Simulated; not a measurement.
# MgO (Fm-3m): Si_O, q = −2

Aim: the structure, spin and electronic states of Si_O in MgO (Fm-3m) with charge −2. The model is a cell of 54 host atoms with 1 O taken out and 1 Si put in.

Program: an electronic-structure code. Level of theory: plane-wave PAW DFT, r2SCAN; relaxation and single points of a defect supercell at fixed charge in a uniform background. Results are calculated unless marked as measured.

**1. Set-up**

The cell holds 54 atoms: 27 Mg, 26 O and 1 Si. Cell: a = 8.925 Å, b = 8.925 Å, c = 8.925 Å, α = 60.0°, β = 60.0°, γ = 60.0°. It derives from MgO (space group Fm-3m). Nearest the centre at fractional (0.500, 0.500, 0.500): Si28 at 0.00 Å, Mg51 at 2.10 Å, Mg47 at 2.10 Å, Mg35 at 2.10 Å, Mg45 at 2.10 Å, Mg29 at 2.10 Å, Mg33 at 2.10 Å, O30 at 2.98 Å. The cell carries charge −2.

Screening for the image-charge correction: ε∞ = 3.24, ε0 = 10.37, from a response run on this crystal (DFPT, PBEsol) at that run's own cell.

The cell's shortest repeat is 8.9 Å.

**2. Relaxing the atoms, r2SCAN**

Random displacements of about 0.05 Å break the site symmetry at the start, so that the relaxation can reach a distorted minimum if there is one. Forces are taken at one point at (¼, ¼, ¼). The cell holds 2 electrons more than the neutral one, with a uniform background that keeps it neutral on the whole.

qm2.relax/input.yaml reads:

```yaml
crystal:
  lattice:
    - [0.0, 6.31124291, 6.31124291]
    - [6.31124291, 0.0, 6.31124291]
    - [6.31124291, 6.31124291, 0.0]
  atoms:
    - { symbol: Mg, position: [0.0, 0.0, 0.0] }
    - { symbol: O, position: [0.16666667, 0.16666667, 0.16666667] }
    - { symbol: Mg, position: [0.0, 0.0, 0.33333333] }
    - { symbol: O, position: [0.16666667, 0.16666667, 0.5] }
    - { symbol: Mg, position: [0.0, 0.0, 0.66666667] }
    - { symbol: O, position: [0.16666667, 0.16666667, 0.83333333] }
    - { symbol: Mg, position: [0.0, 0.33333333, 0.0] }
    - { symbol: O, position: [0.16666667, 0.5, 0.16666667] }
    - { symbol: Mg, position: [0.0, 0.33333333, 0.33333333] }
    - { symbol: O, position: [0.16666667, 0.5, 0.5] }
    - { symbol: Mg, position: [0.0, 0.33333333, 0.66666667] }
    - { symbol: O, position: [0.16666667, 0.5, 0.83333333] }
    - { symbol: Mg, position: [0.0, 0.66666667, 0.0] }
    - { symbol: O, position: [0.16666667, 0.83333333, 0.16666667] }
    - { symbol: Mg, position: [0.0, 0.66666667, 0.33333333] }
    - { symbol: O, position: [0.16666667, 0.83333333, 0.5] }
    - { symbol: Mg, position: [0.0, 0.66666667, 0.66666667] }
    - { symbol: O, position: [0.16666667, 0.83333333, 0.83333333] }
    - { symbol: Mg, position: [0.33333333, 0.0, 0.0] }
    - { symbol: O, position: [0.5, 0.16666667, 0.16666667] }
    - { symbol: Mg, position: [0.33333333, 0.0, 0.33333333] }
    - { symbol: O, position: [0.5, 0.16666667, 0.5] }
    - { symbol: Mg, position: [0.33333333, 0.0, 0.66666667] }
    - { symbol: O, position: [0.5, 0.16666667, 0.83333333] }
    - { symbol: Mg, position: [0.33333333, 0.33333333, 0.0] }
    - { symbol: O, position: [0.5, 0.5, 0.16666667] }
    - { symbol: Mg, position: [0.33333333, 0.33333333, 0.33333333] }
    - { symbol: Si, position: [0.5, 0.5, 0.5] }
    - { symbol: Mg, position: [0.33333333, 0.33333333, 0.66666667] }
    - { symbol: O, position: [0.5, 0.5, 0.83333333] }
    - { symbol: Mg, position: [0.33333333, 0.66666667, 0.0] }
    - { symbol: O, position: [0.5, 0.83333333, 0.16666667] }
    - { symbol: Mg, position: [0.33333333, 0.66666667, 0.33333333] }
    - { symbol: O, position: [0.5, 0.83333333, 0.5] }
    - { symbol: Mg, position: [0.33333333, 0.66666667, 0.66666667] }
    - { symbol: O, position: [0.5, 0.83333333, 0.83333333] }
    - { symbol: Mg, position: [0.66666667, 0.0, 0.0] }
    - { symbol: O, position: [0.83333333, 0.16666667, 0.16666667] }
    - { symbol: Mg, position: [0.66666667, 0.0, 0.33333333] }
    - { symbol: O, position: [0.83333333, 0.16666667, 0.5] }
    - { symbol: Mg, position: [0.66666667, 0.0, 0.66666667] }
    - { symbol: O, position: [0.83333333, 0.16666667, 0.83333333] }
    - { symbol: Mg, position: [0.66666667, 0.33333333, 0.0] }
    - { symbol: O, position: [0.83333333, 0.5, 0.16666667] }
    - { symbol: Mg, position: [0.66666667, 0.33333333, 0.33333333] }
    - { symbol: O, position: [0.83333333, 0.5, 0.5] }
    - { symbol: Mg, position: [0.66666667, 0.33333333, 0.66666667] }
    - { symbol: O, position: [0.83333333, 0.5, 0.83333333] }
    - { symbol: Mg, position: [0.66666667, 0.66666667, 0.0] }
    - { symbol: O, position: [0.83333333, 0.83333333, 0.16666667] }
    - { symbol: Mg, position: [0.66666667, 0.66666667, 0.33333333] }
    - { symbol: O, position: [0.83333333, 0.83333333, 0.5] }
    - { symbol: Mg, position: [0.66666667, 0.66666667, 0.66666667] }
    - { symbol: O, position: [0.83333333, 0.83333333, 0.83333333] }
  host:
    repeats: [3, 3, 3]
    atoms:
      - { symbol: Mg, position: [0.0, 0.0, 0.0] }
      - { symbol: O, position: [0.5, 0.5, 0.5] }
total_charge: -2
basis:
  ecutwfc: 500
  xc_grid: 2
hamiltonian:
  xc: r2scan
  pseudopotentials: { kind: paw, paw: { folder: soft_1 } }
kpoints:
  mp_grid: { grid: [1, 1, 1], shift: [0.25, 0.25, 0.25] }
scf:
  occupations: { method: fixed }
  max_iter: 100
output:
  forces: true
  charged_corrections:
    epsilon: 3.24
    static_epsilon: 10.37
    defect_position: [0.5, 0.5, 0.5]
relax:
  f_tol: 0.02
  max_steps: 80
  random_displacement: { amplitude: 0.05, seed: 729 }
checkpoint:
  write: "../qm2.relax.run"
  compress: false
  write_wavefunctions: true
  write_every: 100000
```

The run is started by

```
dft run input.yaml --threads 4 --pin off --max-ram 15073MiB --backend cpu --events-out ev --progress --plain --runs-dir out
```

Numbers of over 12 decimals in the logs are rounded to 6 here.

The log of the run:

```text
[... repeated set-up lines and file paths are left out, and long positions are rounded to six places ...]
Engine: dft, aarch64-unknown-linux-gnu
Pseudopotentials: kind: paw
Pseudopotential: Mg, paw, valence charge 10, recommended cutoff 500 eV (meta_gga), soft_1/Mg.paw
Pseudopotential: O, paw, valence charge 6, recommended cutoff 500 eV (meta_gga), soft_1/O.paw
Pseudopotential: Si, paw, valence charge 4, recommended cutoff 500 eV (meta_gga), soft_1/Si.paw
Functional definition: r2SCAN
  parameter k0 = 0.174
  parameter k1 = 0.065
  parameter a1 = 4.9479
  exchange = r2scan_x(k0 = k0, k1 = k1, a1 = a1)
  correlation = r2scan_c
Crystal: 54 atoms, lattice volume = 502.776 Å³
Basis set: ecut = 500 eV, 12675 PW (Γ), exchange–correlation on 144×144×144 points (8 copies of the dense FFT grid, shifted against one another)
Bands: 270, of which v1, the nominal top of the filled ones, is band 216 counted from 1 (215 counted from 0)
Symmetry: 1 space group operations
k-points: 1
Non-local potential: Mg, projectors of the file, l = 0: 3, l = 1: 2, l = 2: 1
Non-local potential: O, projectors of the file, l = 0: 2, l = 1: 2, l = 2: 1
Non-local potential: Si, projectors of the file, l = 0: 2, l = 1: 2, l = 2: 1
PAW form: soft (Blöchl's): semilocal exchange-correlation on the pseudo side does not see the compensation charge
PAW frozen core: Mg, regenerated for the run's functional (the file was generated under x = pbe(κ = 0.804, μ = 0.219515), c = pbe(β = 0.066725))
PAW frozen core: O, regenerated for the run's functional (the file was generated under x = pbe(κ = 0.804, μ = 0.219515), c = pbe(β = 0.066725))
PAW frozen core: Si, regenerated for the run's functional (the file was generated under x = pbe(κ = 0.804, μ = 0.219515), c = pbe(β = 0.066725))
PAW one-centre angular grid: Mg, 302 points (default); XC on 224 Gauss nodes
PAW one-centre angular grid: O, 302 points (default); XC on 160 Gauss nodes
PAW one-centre angular grid: Si, 302 points (default); XC on 160 Gauss nodes
Initial density: superposition of atomic densities (chi_scale 0.1, normalization cell, long waves kept (reshape's long-wave potential 0.37 eV rms))
Initial wavefunctions: pseudopotential atomic-orbital guess
Functional: x = r2scan, c = r2scan; τ floored in thin density (d = 2e-4 eV/Å³)
SCF iter   1: F=—  HF=-67484.401157 eV  |F-HF|=—  |Δ(HF+E_count)|=         —  Δρ=7.63e-2  dr2=4.53e1  dr2_τ=1.66e0  ethr=3.10e-3  ⟨swp⟩=6.0  Hψ=787  notcnv=0  defer=50
preconditioner: auto → Resta (q_TF=auto, 2.660 Å⁻¹)  ε∞=3.1  [insulator: Δε(μ)=5.330 eV  Ē_g=16.712 eV  n_scr=168 (ndim 8)  ℏωp=24.3 eV  f_vac=0.000  ε∞_Penn≈3.1]
SCF iter   2: F=—  HF=-67483.134741 eV  |F-HF|=—  |Δ(HF+E_count)|=    1.27e0  Δρ=3.93e-2  dr2=1.31e1  dr2_τ=2.28e-1  ethr=3.10e-3  ⟨swp⟩=4.0  Hψ=490  notcnv=0  defer=49
SCF iter   3: F=—  HF=-67483.446739 eV  |F-HF|=—  |Δ(HF+E_count)|=   3.12e-1  Δρ=1.62e-2  dr2=7.37e-1  dr2_τ=1.46e-1  ethr=3.02e-3  ⟨swp⟩=3.0  Hψ=421  notcnv=0  defer=51
SCF iter   4: F=—  HF=-67483.449129 eV  |F-HF|=—  |Δ(HF+E_count)|=   2.39e-3  Δρ=4.53e-3  dr2=9.71e-2  dr2_τ=7.46e-3  ethr=1.71e-4  ⟨swp⟩=2.0  Hψ=384  notcnv=0  defer=52
SCF iter   5: F=—  HF=-67483.468757 eV  |F-HF|=—  |Δ(HF+E_count)|=   1.96e-2  Δρ=1.54e-3  dr2=9.83e-3  dr2_τ=6.32e-4  ethr=2.25e-5  ⟨swp⟩=4.0  Hψ=418  notcnv=0  defer=52
SCF iter   6: F=—  HF=-67483.470907 eV  |F-HF|=—  |Δ(HF+E_count)|=   2.15e-3  Δρ=4.23e-4  dr2=7.61e-4  dr2_τ=8.59e-5  ethr=2.28e-6  ⟨swp⟩=2.0  Hψ=335  notcnv=0  defer=52
SCF iter   7: F=—  HF=-67483.470893 eV  |F-HF|=—  |Δ(HF+E_count)|=   1.37e-5  Δρ=1.46e-4  dr2=8.43e-5  dr2_τ=1.01e-5  ethr=1.76e-7  ⟨swp⟩=2.0  Hψ=332  notcnv=0  defer=52
SCF iter   8: F=-67483.470915 eV  HF=-67483.470914 eV  |F-HF|=1.42e-6  |Δ(HF+E_count)|=   2.07e-5  Δρ=3.30e-5  dr2=4.61e-6  dr2_τ=2.85e-7  ethr=2.31e-9  ⟨swp⟩=4.0  Hψ=832  notcnv=0
SCF 1 converged in 8 iterations: F = -67483.470915 eV  dr2 = 4.61e-6
  greatest PAW one-centre occupation: 1.000 electrons in one spin orbital (limit 2), on the Mg atom at site 44 (counted from 0), in its partial waves of l = 0
relax step   1: F+E_penalty+E_count = -67483.47091519 eV  Δ(F+E_penalty+E_count) = +0.000e0 eV  max|allowed force component| = 3.587e0 eV/Å  Δτ_max = 0.0000 Å  (8 SCF iters, dr2 threshold 1.00e-5 eV, accepted)
[... the SCF cycles and remarks between the steps are left out from here to the last step ...]
relax step   2: F+E_penalty+E_count = -67486.93537139 eV  Δ(F+E_penalty+E_count) = -3.464e0 eV  max|allowed force component| = 1.284e0 eV/Å  Δτ_max = 0.1195 Å  (6 SCF iters, dr2 threshold 1.00e-4 eV, accepted)
relax step   3: F+E_penalty+E_count = -67487.93985635 eV  Δ(F+E_penalty+E_count) = -1.004e0 eV  max|allowed force component| = 3.038e-1 eV/Å  Δτ_max = 0.0965 Å  (6 SCF iters, dr2 threshold 1.00e-4 eV, accepted)
relax step   4: F+E_penalty+E_count = -67487.96326765 eV  Δ(F+E_penalty+E_count) = -2.341e-2 eV  max|allowed force component| = 2.169e-2 eV/Å  Δτ_max = 0.0196 Å  (5 SCF iters, dr2 threshold 5.77e-6 eV, accepted)
relax step   5: F+E_penalty+E_count = -67487.95811758 eV  Δ(F+E_penalty+E_count) = +5.150e-3 eV  max|allowed force component| = 5.781e-2 eV/Å  Δτ_max = 0.0208 Å  (6 SCF iters, rejected (line search))
SCF iter   1: F=—  HF=-67487.958041 eV  |F-HF|=—  |Δ(HF+E_count)|=         —  Δρ=1.45e-3  dr2=5.08e-3  dr2_τ=2.11e-2  ethr=1.17e-5  ⟨swp⟩=6.0  Hψ=542  notcnv=0  defer=52
SCF iter   2: F=—  HF=-67487.962410 eV  |F-HF|=—  |Δ(HF+E_count)|=   4.37e-3  Δρ=7.91e-4  dr2=1.53e-3  dr2_τ=1.33e-4  ethr=1.18e-6  ⟨swp⟩=2.0  Hψ=499  notcnv=0  defer=52
SCF iter   3: F=—  HF=-67487.963084 eV  |F-HF|=—  |Δ(HF+E_count)|=   6.74e-4  Δρ=9.34e-5  dr2=1.93e-5  dr2_τ=5.34e-6  ethr=3.53e-7  ⟨swp⟩=2.0  Hψ=439  notcnv=0  defer=52
SCF iter   4: F=—  HF=-67487.963673 eV  |F-HF|=—  |Δ(HF+E_count)|=   5.89e-4  Δρ=4.54e-5  dr2=4.04e-6  dr2_τ=3.87e-7  ethr=4.48e-9  ⟨swp⟩=2.0  Hψ=392  notcnv=0  defer=50
SCF iter   5: F=—  HF=-67487.963676 eV  |F-HF|=—  |Δ(HF+E_count)|=   2.59e-6  Δρ=1.50e-5  dr2=7.34e-7  dr2_τ=1.09e-7  ethr=9.35e-10  ⟨swp⟩=2.0  Hψ=410  notcnv=0  defer=50
SCF iter   6: F=-67487.963676 eV  HF=-67487.963676 eV  |F-HF|=2.40e-8  |Δ(HF+E_count)|=   1.49e-7  Δρ=2.90e-6  dr2=2.19e-8  dr2_τ=3.22e-9  ethr=2.31e-11  ⟨swp⟩=2.0  Hψ=822  notcnv=0
SCF 6 converged in 6 iterations: F = -67487.963676 eV  dr2 = 2.19e-8
relax step   6: F+E_penalty+E_count = -67487.96367589 eV  Δ(F+E_penalty+E_count) = -4.082e-4 eV  max|allowed force component| = 2.977e-3 eV/Å  Δτ_max = 0.0042 Å  (6 SCF iters, accepted)
NSCF: frozen V_eff on 1 k-points
the band table was solved once a step of the walk had ended and its energy, with any forces and stress, was formed, with the checks that follow a solve (1141 applications of the Hamiltonian). They found nothing against the state; [...]
iter 1 solved again at ethr=5.04e-12 eV; its pass at ethr=3.10e-3 eV (dr2=2.18e-8 eV) is discarded
SCF iter   1: F=—  HF=-67487.963676 eV  |F-HF|=—  |Δ(HF+E_count)|=         —  Δρ=2.89e-6  dr2=2.19e-8  dr2_τ=3.22e-9  ethr=5.04e-12  ⟨swp⟩=1.0  Hψ=751  notcnv=0
SCF iter   2: F=-67487.963676 eV  HF=-67487.963676 eV  |F-HF|=8.35e-9  |Δ(HF+E_count)|=   2.04e-8  Δρ=1.58e-6  dr2=6.62e-9  dr2_τ=7.29e-10  ethr=5.04e-12  ⟨swp⟩=3.0  Hψ=696  notcnv=0
SCF 7 converged in 2 iterations: F = -67487.963676 eV  dr2 = 6.62e-9
NSCF: frozen V_eff on 1 k-points
the band table was solved once a step of the walk had ended and its energy, with any forces and stress, was formed, with the checks that follow a solve (791 applications of the Hamiltonian). They found nothing against the state; [...]
SCF converged after 2 iterations
Free energy (F): -67487.963676 eV
Harris-Foulkes:  -67487.963676 eV  (|F-HF|=8.35e-9)
Internal energy: -67487.963676 eV  (E = F + TS)
E sigma→0 (E₀):  -67487.963676 eV
Fermi energy:    12.104630 eV
--- Per-component energies (eV) ---
  E_band       = -8338.209159
  E_kinetic    = 6532.686113
  E_local      = -45935.625847  (includes V_loc(G=0)·N_el)
  E_nonlocal   = 6645.192497
  E_hartree    = 15367.394564
  E_xc         = -2674.986367
  E_vxc        = -3826.339697  (∫ρ·V_xc dr)
  E_paw        = -13020.320601  (= ΣΔE_a)
  E_vpaw       = -2730.350526  (= ΣTr[D̂ρ^β])
  E_aug_tail   = 0.007071  (compensation charges beyond the density's cutoff)
  E_vtau       = 241.431688  (kinetic-family band-sum trace: ∫τ·v_τ [+ j·A + Jᵃ·Aᵃ] dr)
  E_ewald      = -34400.696586
  E_core_change = -1.614520  (= ΣΔE_core)
  E_smearing   = -0.000000  (= −TS)
  E_closure    = -0.000000  (closes the sum)
  E_deformation_potential = -37.283631  (in the stress; not in F)
  Σ components = -67487.963676   (vs F -67487.963676, Δ=0.00e0)
--- Forces (eV/Å), atoms counted from 1 ---
  atom   1  Mg    -0.00046458     0.00117752     0.00096751
  atom   2  O      0.00209193     0.00265024     0.00243948
  [... 9 atoms left out ...]
  atom  12  O      0.00289217    -0.00061555    -0.00021343
  [... 15 atoms left out ...]
  atom  28  Si     0.00273930     0.00233171    -0.00010996
  atom  29  Mg    -0.00057349     0.00016422    -0.00012998
  atom  30  O      0.00058725    -0.00003270    -0.00001238
  [... 1 atom left out ...]
  atom  32  O      0.00076282     0.00119782    -0.00007256
  atom  33  Mg     0.00134206    -0.00021724     0.00075890
  [... 1 atom left out ...]
  atom  35  Mg    -0.00032747     0.00109205    -0.00048090
  [... 9 atoms left out ...]
  atom  45  Mg     0.00023783     0.00015084     0.00149854
  [... 1 atom left out ...]
  atom  47  Mg    -0.00163209    -0.00062797    -0.00145229
  [... 3 atoms left out ...]
  atom  51  Mg    -0.00035951    -0.00096596    -0.00093326
  [... 3 atoms left out ...]
  max |Σ_I F_I| component: 3.35e-2 eV/Å
--- Charged-cell corrections in eV (Makov–Payne, q = -2.000 e, ε = 10.370) ---
  F (periodic)     = -67487.963676  (uncorrected; the corrections below are reported, never added to it)
  E_corr1          = +1.008752  (monopole, q²α_M/2εL)
  F Makov-Payne    = -67486.954924  (F + E_corr1; no measured alignment; for a localised charge, not one spread in a band: unchecked)
  no potential alignment in this run, which stands beside a crystal: run the host's input off dft write-host-input, and read the two finished runs by dft place-levels (neither reads a slab, a wire or a sheet, whose cell leaves a vacuum)
--- Band table (eV) ---
  k-point 0: bands = ["-67.4822", "-67.2930", "-67.2926", "-67.2913", [... 262 left out ...] "21.4454", "21.5661", "21.5663", "21.6332"]
--- Relaxed structure (6 steps of the walk, 5 accepted, 0 SCFs on fresh bases) ---
  F+E_penalty+E_count = -67487.96367589 eV   max|allowed force component| = 2.977e-3 eV/Å
  atoms:
    - { symbol: Mg, position: [0.000549, -0.000282, 0.000357] }
    - { symbol: O, position: [0.166786, 0.165904, 0.166563] }
    [... 9 atoms left out ...]
    - { symbol: O, position: [0.152866, 0.499663, 0.848097] }
    [... 15 atoms left out ...]
    - { symbol: Si, position: [0.500598, 0.499708, 0.500273] }
    - { symbol: Mg, position: [0.322728, 0.321877, 0.678868] }
    - { symbol: O, position: [0.500543, 0.499668, 0.847852] }
    [... 1 atom left out ...]
    - { symbol: O, position: [0.500573, 0.847482, 0.152570] }
    - { symbol: Mg, position: [0.322724, 0.678167, 0.322470] }
    [... 1 atom left out ...]
    - { symbol: Mg, position: [0.322176, 0.677552, 0.678160] }
    [... 9 atoms left out ...]
    - { symbol: Mg, position: [0.679065, 0.321765, 0.322545] }
    [... 1 atom left out ...]
    - { symbol: Mg, position: [0.678380, 0.321346, 0.678218] }
    [... 3 atoms left out ...]
    - { symbol: Mg, position: [0.678474, 0.677528, 0.321940] }
    [... 3 atoms left out ...]
```

Run time: 74 s. Hardware: 4 threads of Arm Neoverse V1, shared host; peak memory 1.5 GiB; 4.7 min of CPU time.

Relaxation path:

```csv
step,energy less that of the first step (eV),largest force component (eV/Å)
1,0.0000,3.5868
2,-3.4645,1.2836
3,-4.4689,0.3038
4,-4.4924,0.0217
5,-4.4872,0.0578
6,-4.4928,0.0030
```

Relaxation step 5 was tried and not accepted.

The atoms that moved most (Å, from the sites as typed, ahead of the random displacement, the mean shift of all atoms taken out):

```csv
atom,dx,dy,dz,length
Mg45,-0.142,0.004,0.003,0.142
Mg33,0.004,-0.141,0.004,0.142
Mg51,-0.004,-0.003,0.141,0.141
Mg29,0.004,0.004,-0.141,0.141
Mg47,-0.003,0.141,-0.004,0.141
Mg35,0.141,-0.004,-0.004,0.141
O44,-0.091,0.000,0.091,0.129
O32,0.000,-0.091,0.091,0.129
```

The largest force component ends at 0.0030 eV/Å, within the tolerance of 0.02 eV/Å. The energy fell by 4.49 eV, counted from the randomly displaced start.

Neighbours of Si28 at the end:

```csv
atom,distance (Å)
Mg45,2.245
Mg33,2.245
Mg51,2.245
Mg29,2.245
Mg47,2.245
Mg35,2.245
O26,3.101
O22,3.101
O10,3.101
O46,3.102
O34,3.102
O30,3.102
O44,3.104
O32,3.104
O40,3.104
O16,3.104
```

(Continued in part 2 of 2.)

[Logs are printed without paths, hosts, clocks, repeated set-up lines and the standing remarks that a program may print on its own settings, such as how far it seeks lower states.]

[Hosts, paths, dates, database ids (printed as entryN), source tags and the programs' standing remarks are cut or masked in the printed files.]

[A defect's name tells the site on which it was built; relaxed atoms can leave that site.]

[For some hosts the program warned that the k-mesh of the response run may be too coarse for force constants and the static dielectric constant; such warnings are not shown here.]
